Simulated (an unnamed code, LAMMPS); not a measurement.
# Settings and their price: glassy 75Sc2O3-25SiO2 (mol %) (72 atoms)

Density of this cell: 3.41 g/cm³. The cell holds 72 atoms: 24 Sc, 4 Si and 44 O. Its edges and angles: a = 9.736 Å, b = 9.736 Å, c = 9.736 Å, α = 90.0°, β = 90.0°, γ = 90.0°. 72 atoms (24 Sc, 4 Si, 44 O) placed at random at 3.36 g/cm³, melted at 4000 K for 10 ps at fixed volume with the Morse and Coulomb pair potential with partial charges (Pedone, Malavasi, Menziani, Cormack and Segre, J. Phys. Chem. B 110, 11780 (2006)). Quenched from 4000 K to 300 K at 5 K/ps and fixed volume, held 10 ps at zero pressure.

Geometry: as in the input.

Reference run: Kohn-Sham DFT, PBE, PAW (set soft_2), plane waves (unnamed code), cutoff 420 eV, Γ point, fixed occupations.

```
r.m.s. force component                           : 1.017 eV/Å
pressure                                         : -0.8682 GPa
gap (highest filled to lowest empty level) : 3.26 eV
SCF cycles                                       : 10
time                                             : 16 s on 4 threads of Arm Neoverse V1, shared host
```

**Question.** The same geometry is run again with each of these changes. How far do the results move, and how long does each run take?
- functional HSE06
- functional r2SCAN (500 eV)
- functional LDA
- functional PBE0
- functional PBEsol
- functional B3LYP

Each row is set against the plane-wave reference (Kohn-Sham DFT, PBE, PAW (set soft_2), plane waves; r.m.s. force component 1.02 eV/Å). Times are for 4 threads of Arm Neoverse V1, shared host. The reference's time includes grids, which some other runs skip.

```csv
run,"Δ force, r.m.s. (meV/Å)",share of r.m.s. force (%),Δ pressure (GPa),Δ gap (eV),cycles,time,host memory (GiB)
reference,-,-,-,-,10,16 s,1.3
functional HSE06,122,12.0,-4.07,1.63,23,4.5 min,2.9
functional r2SCAN (500 eV),99.1,9.75,-3.52,0.430,10,35 s,2.4
functional LDA,109,10.7,-9.30,-0.102,11,14 s,1.2
functional PBE0,123,12.1,-4.14,2.40,22,4.5 min,2.9
functional PBEsol,48.0,4.72,-4.64,-0.0393,10,14 s,1.3
functional B3LYP,129,12.7,-0.956,1.90,21,3.8 min,2.9
```

Among the changes of functional, dispersion, potentials or spin set against this reference, functional B3LYP moves the forces most, by 129 meV/Å r.m.s. (13 %). The gap changes by +1.63 eV with HSE06. 

[Logs are printed without paths, hosts, clocks, repeated set-up lines and the standing remarks that a program may print on its own settings, such as how far it seeks lower states.]

[Hosts, paths, dates, database ids (printed as entryN), source tags and the programs' standing remarks are cut or masked in the printed files.]
